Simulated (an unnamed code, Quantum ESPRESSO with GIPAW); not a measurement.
## Solid-state NMR of NaOH by GIPAW

Wanted: NMR shieldings and quadrupolar couplings for each site of NaOH.

Program: Quantum ESPRESSO with GIPAW 8.0dev (patched build). Level of theory: DFT, PBEsol, plane-wave PAW (pslibrary 1.0.0 recipes), scalar-relativistic, GIPAW; a patched development version of the program. Results are calculated unless marked as measured.

## 1. Set-up

Symmetry: P2_1/m, No. 11, monoclinic system. The conventional cell has a = 3.345 Å, b = 3.445 Å, c = 5.858 Å, α = 90.00°, β = 102.58°, γ = 90.00°. Nearest to Na lie 5 O at 2.32 to 2.44 Å. Nearest to O lie 1 H at 0.98 Å and 5 Na at 2.32 to 2.44 Å. Nearest to H lie 1 O at 0.98 Å. Farther neighbours and most contacts between anions are not listed.

The cell is an entry of the Crystallography Open Database; it need not be the form that is stable at ambient conditions.

This structure had its atoms relaxed beforehand (DFT, PBEsol-D3(BJ), plane-wave PAW (pslibrary 1.0.0 recipes), Quantum ESPRESSO with GIPAW), starting from the database entry, since shieldings follow bond lengths closely.

## 2. The SCF step

GIPAW is a response on top of the ground state, so the wavefunctions come first. Their errors pass straight into the induced current, hence the tight threshold. No empty states are asked for: the response is solved without them. The D3 switch adds an energy alone and leaves the states untouched. The mesh has a spacing of 0.39 Å⁻¹ at most. The PAW files were made with ld1.x from the pslibrary 1.0.0 recipes, with GIPAW reconstruction switched on.

File scf.in:

```
&control
  calculation = 'scf'
  prefix = 'x'
  outdir = './tmp/'
  pseudo_dir = './'
/
&system
  ibrav = 0
  nat = 6
  ntyp = 3
  ecutwfc = 75
  ecutrho = 450
  nbnd = 16
  vdw_corr = 'grimme-d3'
  dftd3_version = 4
/
&electrons
  conv_thr = 1.0d-10
  mixing_beta = 0.7
  electron_maxstep = 100
/
ATOMIC_SPECIES
  Na 22.990 Na.pbesol-spn-kjpaw_psl.1.0.0-gipaw.UPF
  O 15.999 O.pbesol-n-kjpaw_psl.1.0.0-gipaw.UPF
  H 1.008 H.pbesol-kjpaw_psl.1.0.0-gipaw.UPF
CELL_PARAMETERS angstrom
  3.34500000 0.00000000 0.00000000
  0.00000000 3.44500000 0.00000000
  -1.27549233 0.00000000 5.71695181
ATOMIC_POSITIONS crystal
  Na 0.31863793 0.25000000 0.17413030
  Na 0.68136207 0.75000000 0.82586970
  O 0.16635229 0.25000000 0.76787343
  O 0.83364771 0.75000000 0.23212657
  H 0.06316216 0.25000000 0.59880270
  H 0.93683784 0.75000000 0.40119730
K_POINTS automatic
  5 5 3 1 1 1
```

Run with:

```bash
mpirun -np 2 pw.x -nk 2 -in scf.in > scf.out
```

Log:

```text
using ibrav=0 with symmetry is DISCOURAGED, use correct ibrav instead

     bravais-lattice index     =            0
     lattice parameter (alat)  =       6.3211  a.u.
     unit-cell volume          =     444.5765 (a.u.)^3
     number of atoms/cell      =            6
     number of atomic types    =            3
     number of electrons       =        32.00
     number of Kohn-Sham states=           16
     kinetic-energy cutoff     =      75.0000  Ry
     charge density cutoff     =     450.0000  Ry
     scf convergence threshold =      1.0E-10
     mixing beta               =       0.7000
     number of iterations used =            8  plain     mixing
     Exchange-correlation= SLA-PW-PSX-PSC
                           (   1   4  10   8   0   0   0)
[...]
Na                9.00    22.99000     Na( 1.00)
     O                 6.00    15.99900     O ( 1.00)
     H                 1.00     1.00800     H ( 1.00)

      4 Sym. Ops., with inversion, found ( 2 have fractional translation)
[...]
DFT-D3 Dispersion Correction (3-body terms):
       Reference C6 values for interpolation:

         atom   Coordination number   C6
         H          0.912             6.05
         H          0.000            15.18
         O          0.000            31.01
         O          0.993            25.63
         O          1.989            20.74
         Na         0.000          3216.06
         Na         0.968           372.21

       Values used:

         atom   Coordination number  R0_AB[au]  C6      C8
         Na        12.564            3.504    372.21  48432.19
         Na        12.564            3.504    372.21  48432.19
         O          5.445            2.345     20.74    418.58
         O          5.445            2.345     20.74    418.58
         H          1.375            2.062      6.06     73.28
         H          1.375            2.062      6.06     73.28

         Molecular C6 ( Ry / a.u.^6 ) =      2546.38

     number of k points=    24
[...]
Dense  grid:    71681 G-vectors     FFT dimensions: (  45,  48,  75)

     Smooth grid:    39025 G-vectors     FFT dimensions: (  36,  36,  64)

     Initial potential from superposition of free atoms

     starting charge      31.9871, renormalised to      32.0000
     Starting wfcs are   20 randomized atomic wfcs

     Self-consistent Calculation

     iteration #  1     ecut=    75.00 Ry     beta= 0.70
     Davidson diagonalization with overlap
     ethr =  1.00E-02,  avg # of iterations =  2.0

     total energy              =    -301.16592683 Ry
     estimated scf accuracy    <       1.29653307 Ry

     iteration #  2     ecut=    75.00 Ry     beta= 0.70
     Davidson diagonalization with overlap
     ethr =  4.05E-03,  avg # of iterations =  6.2

     total energy              =    -301.63408125 Ry
     estimated scf accuracy    <       1.62864388 Ry

     iteration #  3     ecut=    75.00 Ry     beta= 0.70
     Davidson diagonalization with overlap
     ethr =  4.05E-03,  avg # of iterations =  2.2

     total energy              =    -301.47227224 Ry
     estimated scf accuracy    <       0.39820702 Ry

[...]
c_bands: 2 eigenvalues not converged on the other pools
[...]
total energy              =    -301.88763378 Ry
[...]
iteration # 34     ecut=    75.00 Ry     beta= 0.70
     Davidson diagonalization with overlap
     ethr =  7.06E-13,  avg # of iterations =  5.8

     total energy              =    -301.88763378 Ry
     estimated scf accuracy    <          1.0E-09 Ry

     iteration # 35     ecut=    75.00 Ry     beta= 0.70
     Davidson diagonalization with overlap
     ethr =  7.06E-13,  avg # of iterations =  6.5

     End of self-consistent calculation
     [one-electron energies left out]

!    total energy              =    -301.88763378 Ry
     total all-electron energy =      -950.878390 Ry
     estimated scf accuracy    <          6.2E-11 Ry

     The total energy is the sum of the following terms:
     one-electron contribution =    -182.15230262 Ry
     hartree contribution      =     104.54627557 Ry
     xc contribution           =     -45.10842605 Ry
     ewald contribution        =    -132.27689657 Ry
     DFT-D3 Dispersion         =      -0.04504448 Ry
     one-center paw contrib.   =     -46.85123963 Ry

     convergence has been achieved in  35 iterations
[...]
JOB DONE.
```

It converged in 35 cycles to an estimated accuracy of 6e-11 Ry, on 24 irreducible k-points.

## 3. Shieldings

A uniform field breaks periodicity, so gipaw.x applies it as a wave of small q and takes the limit. It solves for the first-order states, builds the induced current and gets the field at each nucleus by Biot–Savart; the PAW spheres add what the smooth waves miss near the nuclei. pawproj makes the reconstruction use the PAW data sets' own projectors.

File nmr.in:

```
&inputgipaw
  job = 'nmr'
  prefix = 'x'
  tmp_dir = './tmp/'
  restart_mode = 'from_scratch'
  verbosity = 'low'
  q_gipaw = 0.01
  spline_ps = .true.
  conv_threshold = 1.0d-14
  use_nmr_macroscopic_shape = .false.
  pawproj(1) = .true.
  pawproj(2) = .true.
  pawproj(3) = .true.
/
```

Run with:

```bash
mpirun -np 2 gipaw.x -in nmr.in > nmr.out
```

Log:

```text
[banner, memory and clock lines left out]
[a note of our patched build left out]

     Parallelizing q-star over 1 images

     IMPORTANT: XC functional enforced from input :
     Exchange-correlation= PBESOL
                           (   1   4  10   8   0   0   0)
     Any further DFT definition will be discarded
     Please, verify this is what you really want
[...]
projs nearly linearly dependent: l=0  n1,n2= 1, 2  s=  0.99970544
[...]
alpha_pv=     97.2762 eV

     spline_ps is .false., expect some extrapolation errors

     q-space interpolation up to    90.00 Rydberg

     GIPAW job: nmr
     NMR macroscopic correction: no
[...]
Computing the magnetic susceptibility     isolve=0    ethr=  0.1000E-13
     Starting from scratch
     k-point #    1 of    24      pool #  1
[...]
cdiaghg: 7 of 54 basis vectors are nearly dependent and left out; further cases are not reported
     cdiaghg: 7 of 54 basis vectors are nearly dependent and left out; further cases are not reported
[...]
End of magnetic susceptibility calculation

     f-sum rule (1st term):
           -25.6282          0.0000         -0.0077
             0.0000        -25.6302          0.0000
            -0.0075          0.0000        -25.7212

     f-sum rule (2nd term):
            -1.1346          0.0000          0.0077
             0.0000         -1.1340          0.0000
             0.0075          0.0000         -1.0554

     f-sum rule (should be   -26.7727):
           -26.7627          0.0000         -0.0000
             0.0000        -26.7642          0.0000
             0.0001          0.0000        -26.7766

[... susceptibilities left out ...]
     Contributions to the NMR chemical shifts: -------------------------------

     Macroscopic shape contribution in ppm:                    0.00
             0.0000          0.0000          0.0000
             0.0000          0.0000          0.0000
             0.0000          0.0000          0.0000

     Core contribution in ppm:

     Atom  1  Na  pos: (  0.252240  0.257474  0.297607)  core sigma:         376.66
     Atom  2  Na  pos: (  0.366447  0.772422  1.411497)  core sigma:         376.66
     Atom  3  O   pos: ( -0.126448  0.257474  1.312375)  core sigma:         270.50
     Atom  4  O   pos: (  0.745135  0.772422  0.396728)  core sigma:         270.50
     Atom  5  H   pos: ( -0.165169  0.257474  1.023416)  core sigma:           0.00
     Atom  6  H   pos: (  0.783856  0.772422  0.685688)  core sigma:           0.00

     Bare contribution in ppm:

     Atom  1  Na  pos: (  0.252240  0.257474  0.297607)  bare sigma:         123.70
[...]
Atom  2  Na  pos: (  0.366447  0.772422  1.411497)  bare sigma:         123.70
[...]
Atom  3  O   pos: ( -0.126448  0.257474  1.312375)  bare sigma:          75.87
[...]
Atom  4  O   pos: (  0.745135  0.772422  0.396728)  bare sigma:          75.87
[...]
Atom  5  H   pos: ( -0.165169  0.257474  1.023416)  bare sigma:          25.09
[...]
Atom  6  H   pos: (  0.783856  0.772422  0.685688)  bare sigma:          25.09
[...]
Diamagnetic contribution in ppm:

     Atom  1  Na  pos: (  0.252240  0.257474  0.297607)  dia sigma:         108.07
[...]
Atom  2  Na  pos: (  0.366447  0.772422  1.411497)  dia sigma:         108.07
[...]
Atom  3  O   pos: ( -0.126448  0.257474  1.312375)  dia sigma:          17.56
[...]
Atom  4  O   pos: (  0.745135  0.772422  0.396728)  dia sigma:          17.56
[...]
Atom  5  H   pos: ( -0.165169  0.257474  1.023416)  dia sigma:           1.05
[...]
Atom  6  H   pos: (  0.783856  0.772422  0.685688)  dia sigma:           1.05
[...]
Paramagnetic contribution in ppm:

     Atom  1  Na  pos: (  0.252240  0.257474  0.297607)  para sigma:         573.73
[...]
Atom  2  Na  pos: (  0.366447  0.772422  1.411497)  para sigma:         573.73
[...]
Atom  3  O   pos: ( -0.126448  0.257474  1.312375)  para sigma:         122.46
[...]
Atom  4  O   pos: (  0.745135  0.772422  0.396728)  para sigma:         122.46
[...]
Atom  5  H   pos: ( -0.165169  0.257474  1.023416)  para sigma:           0.00
[...]
Atom  6  H   pos: (  0.783856  0.772422  0.685688)  para sigma:           0.00
[...]
Paramagnetic US occ-occ contribution in ppm:

     Atom  1  Na  pos: (  0.252240  0.257474  0.297607)  para_oo sigma:          -2.24
[...]
Atom  2  Na  pos: (  0.366447  0.772422  1.411497)  para_oo sigma:          -2.24
[...]
Atom  3  O   pos: ( -0.126448  0.257474  1.312375)  para_oo sigma:          -0.67
[...]
Atom  4  O   pos: (  0.745135  0.772422  0.396728)  para_oo sigma:          -0.67
[...]
Atom  5  H   pos: ( -0.165169  0.257474  1.023416)  para_oo sigma:           0.00
[...]
Atom  6  H   pos: (  0.783856  0.772422  0.685688)  para_oo sigma:           0.00
[...]
Paramagnetic US L_R Q_R contribution in ppm:

     Atom  1  Na  pos: (  0.252240  0.257474  0.297607)  para_lq sigma:        -662.00
[...]
Atom  2  Na  pos: (  0.366447  0.772422  1.411497)  para_lq sigma:        -662.00
[...]
Atom  3  O   pos: ( -0.126448  0.257474  1.312375)  para_lq sigma:        -218.76
[...]
Atom  4  O   pos: (  0.745135  0.772422  0.396728)  para_lq sigma:        -218.76
[...]
Atom  5  H   pos: ( -0.165169  0.257474  1.023416)  para_lq sigma:           0.00
[...]
Atom  6  H   pos: (  0.783856  0.772422  0.685688)  para_lq sigma:           0.00
[...]
Total NMR chemical shifts in ppm: ---------------------------------------
     (adopting the Simpson convention for anisotropy and asymmetry)-----------

     Atom  1  Na  pos: (  0.252240  0.257474  0.297607)  Total sigma:         517.93
           521.2405         -0.0000         -0.0559
             0.0000        523.5419          0.0000
             0.1692          0.0000        509.0086

     Na      1    anisotropy:    -13.38    eta:    0.2579
[...]
Atom  2  Na  pos: (  0.366447  0.772422  1.411497)  Total sigma:         517.93
[... its tensor is left out ...]
     Atom  3  O   pos: ( -0.126448  0.257474  1.312375)  Total sigma:         266.96
           249.4070          0.0000          8.1884
             0.0000        252.9869         -0.0000
             4.6950          0.0000        298.4886

     O       3    anisotropy:     48.54    eta:    0.1363
[...]
Atom  4  O   pos: (  0.745135  0.772422  0.396728)  Total sigma:         266.96
[... its tensor is left out ...]
     Atom  5  H   pos: ( -0.165169  0.257474  1.023416)  Total sigma:          26.14
            19.7323          0.0000          2.1415
             0.0000         21.7183          0.0000
             2.2866          0.0000         36.9602

     H       5    anisotropy:     16.65    eta:    0.2041
[...]
Atom  6  H   pos: (  0.783856  0.772422  0.685688)  Total sigma:          26.14
[... its tensor is left out ...]
```

The f-sum rule is met to 0.010 of 26.8 (0.04 %). Converged shieldings require that this miss be small, but a small miss does not prove them.

From the symmetric part of each tensor, with principal values σ11 ≤ σ22 ≤ σ33: σ_iso is their mean, the span is σ33 − σ11 and the skew 3(σ_iso − σ22)/span. (gipaw.x prints an anisotropy in another convention.)

| site | atom no. | atoms in cell | σ_iso (ppm) | span (ppm) | skew |
| --- | --- | --- | --- | --- | --- |
| Na | 1 | 2 | 517.9 | 14.5 | -0.68 |
| O | 3 | 2 | 267.0 | 50.7 | 0.83 |
| H | 5 | 2 | 26.14 | 17.79 | 0.75 |

The macroscopic shape term is switched off. For a spherical sample the valence susceptibility of this run would add about 7 ppm to every site, a rough estimate, since the susceptibility converges slowly and lacks part of the PAW terms. Differences within the crystal don't depend on it, but shieldings of different compounds can't be compared to better than a few ppm without it.

In this run the largest span is that of O (site symmetry m), with principal values 248.6, 253.0 and 299.3 ppm. On O the most shielded direction lies along its short bond to H: a field along the bond can't mix the bonding orbital with those across it, so the paramagnetic term is smallest there. On H the most shielded direction lies along its short bond to O.

How the isotropic values are made up (ppm). The core part is that of the free atom's core; bare is the current of the smooth valence states; the last two are what the PAW spheres add to the diamagnetic and the paramagnetic current:

| site | core | bare | reconstruction, dia | reconstruction, para |
| --- | --- | --- | --- | --- |
| Na | 376.7 | 123.7 | 108.1 | -90.5 |
| O | 270.5 | 75.9 | 17.6 | -97.0 |
| H | 0.0 | 25.1 | 1.0 | 0.0 |

## 4. Electric field gradients

23Na, 2H and 17O have a quadrupole moment, which couples to the field gradient and broadens the lines. The gradient is a property of the ground-state density and needs no response; it is taken from a second code that counts the whole PAW charge. C_Q = eQV_zz/h, with Q = 0.104 barn for 23Na, 0.00285783 barn for 2H, -0.02558 barn for 17O.

This step: DFT, PBEsol, plane-wave PAW, default files (PAW set soft_2), scalar-relativistic, field gradients (unnamed code), on the same atoms.

File input.yaml:

```yaml
crystal:
  lattice:
    - [3.345, 0.0, 0.0]
    - [0.0, 3.445, 0.0]
    - [-1.2754923347, 0.0, 5.7169518122]
  atoms:
    - { symbol: Na, position: [0.3186379253, 0.25, 0.1741302975] }
    - { symbol: Na, position: [0.6813620747, 0.75, 0.8258697025] }
    - { symbol: O, position: [0.1663522865, 0.25, 0.7678734305] }
    - { symbol: O, position: [0.8336477135, 0.75, 0.2321265695] }
    - { symbol: H, position: [0.0631621555, 0.25, 0.5988027031] }
    - { symbol: H, position: [0.9368378445, 0.75, 0.4011972969] }
kpoints:
  mp_grid: { grid: [5, 5, 3] }
scf:
  occupations: { method: fixed }
hamiltonian:
  xc: pbesol
output:
  forces: false
  stress: false
  efg:
    quadrupole_moments_barn: { Na: 0.104, O: -0.02558, H: 0.00285783 }
  write_density: true
  write_potential: true
  elf: true
  volumetric_format: npy
```

Run with:

```bash
dft run input.yaml --threads 2 --pin off --max-ram 4096MiB --backend cpu --events-out ev --progress --plain --runs-dir out
```

Log:

```text
[... set-up, SCF cycles and energies left out ...]
--- PAW observables at the nuclei: V_zz in 10²¹ V/m², potentials from the cell's mean, atoms counted from 1 ---
  atom   1  Na V_zz =    +1.522166   η = 0.1580   by run symmetry: allowed   C_q = +3.8278 MHz
  atom   2  Na V_zz =    +1.522166   η = 0.1580   by run symmetry: allowed   C_q = +3.8278 MHz
  atom   3  O  V_zz =   +14.169424   η = 0.0707   by run symmetry: allowed   C_q = -8.7641 MHz
  atom   4  O  V_zz =   +14.169424   η = 0.0707   by run symmetry: allowed   C_q = -8.7641 MHz
  atom   5  H  V_zz =    +4.395047   η = 0.0103   by run symmetry: allowed   C_q = +0.3037 MHz
  atom   6  H  V_zz =    +4.395047   η = 0.0103   by run symmetry: allowed   C_q = +0.3037 MHz
--- Band table (eV; the first three rows and the last of 24) ---
  k-point 0: bands = ["-47.1103", "-47.0949", "-19.3112", "-19.2458", "-19.1724", "-19.1706", "-19.1260", "-19.1181", "-15.5348", "-15.1447", "-3.6715", "-2.1368", "1.1657", "1.4774", "1.5221", "1.5368", "4.3943", "9.9869", "10.0477", "12.4500", "13.2373", "15.2520"]
  k-point 1: bands = ["-47.1101", "-47.0950", "-19.3068", "-19.2556", "-19.1727", "-19.1699", "-19.1257", "-19.1188", "-15.4576", "-15.2150", "-3.3925", "-2.5841", "1.2510", "1.3897", "1.4414", "1.6092", "5.1375", "8.2632", "11.3086", "12.3534", "13.6850", "14.2186"]
  k-point 2: bands = ["-47.1080", "-47.0956", "-19.3085", "-19.2748", "-19.1743", "-19.1654", "-19.1536", "-19.1276", "-15.4346", "-15.1196", "-3.4914", "-2.2444", "0.7027", "0.8514", "1.4837", "1.5214", "5.2913", "10.1722", "10.3378", "11.9290", "13.0682", "13.5519"]
  k-point 23: bands = ["-47.0983", "-47.0968", "-19.2848", "-19.2678", "-19.2318", "-19.2184", "-19.1600", "-19.1552", "-15.1905", "-15.1040", "-2.8726", "-2.5287", "0.2401", "0.3727", "0.6404", "0.7350", "8.4796", "9.9381", "10.3515", "11.3962", "11.9915", "12.1404"]

[the lines on potentials at the nuclei are left out]
```

Wall time 1.3 s (2 threads); peak memory 0.32 GiB; 2.2 s of CPU time.

The same from gipaw.x, job efg, which warns that it leaves out the neighbours' augmentation charge. V_zz in 10²¹ V/m²:

| site | unnamed code | gipaw.x | η_Q, first | η_Q, second |
| --- | --- | --- | --- | --- |
| Na | 1.522 | 1.436 | 0.16 | 0.18 |
| O | 14.169 | 13.800 | 0.07 | 0.08 |
| H | 4.395 | 5.606 | 0.01 | 0.01 |

Among gradients over 0.05 the ratio is farthest from one on H, by 28 %; the first column is used below.

Among nuclei of half-integer spin the second-order effect is largest for 17O on O (spin 5/2, C_Q -8.76 MHz): at 9.4 T it moves the centre of gravity of the MAS line by -157 ppm from δ_iso, and by a quarter of that at twice the field, by δ_Q = −(3/40)(C_Q/ν0)²(1 + η²/3)[I(I+1) − 3/4]/[I²(2I−1)²] × 10⁶ ppm with ν0 = 54.3 MHz.

(Part 1 of 2 ends here.)

[Banner, clock, file and message-heading lines were taken out of the pw.x and gipaw.x logs.]

[Logs are printed without paths, hosts, clocks, repeated set-up lines and the standing remarks that a program may print on its own settings, such as how far it seeks lower states.]

[Hosts, paths, dates, database ids (printed as entryN), source tags and the programs' standing remarks are cut or masked in the printed files.]

[Where no reference line passes its bar on scatter, no shift is given, so a measured shift of this compound may stand uncompared.]
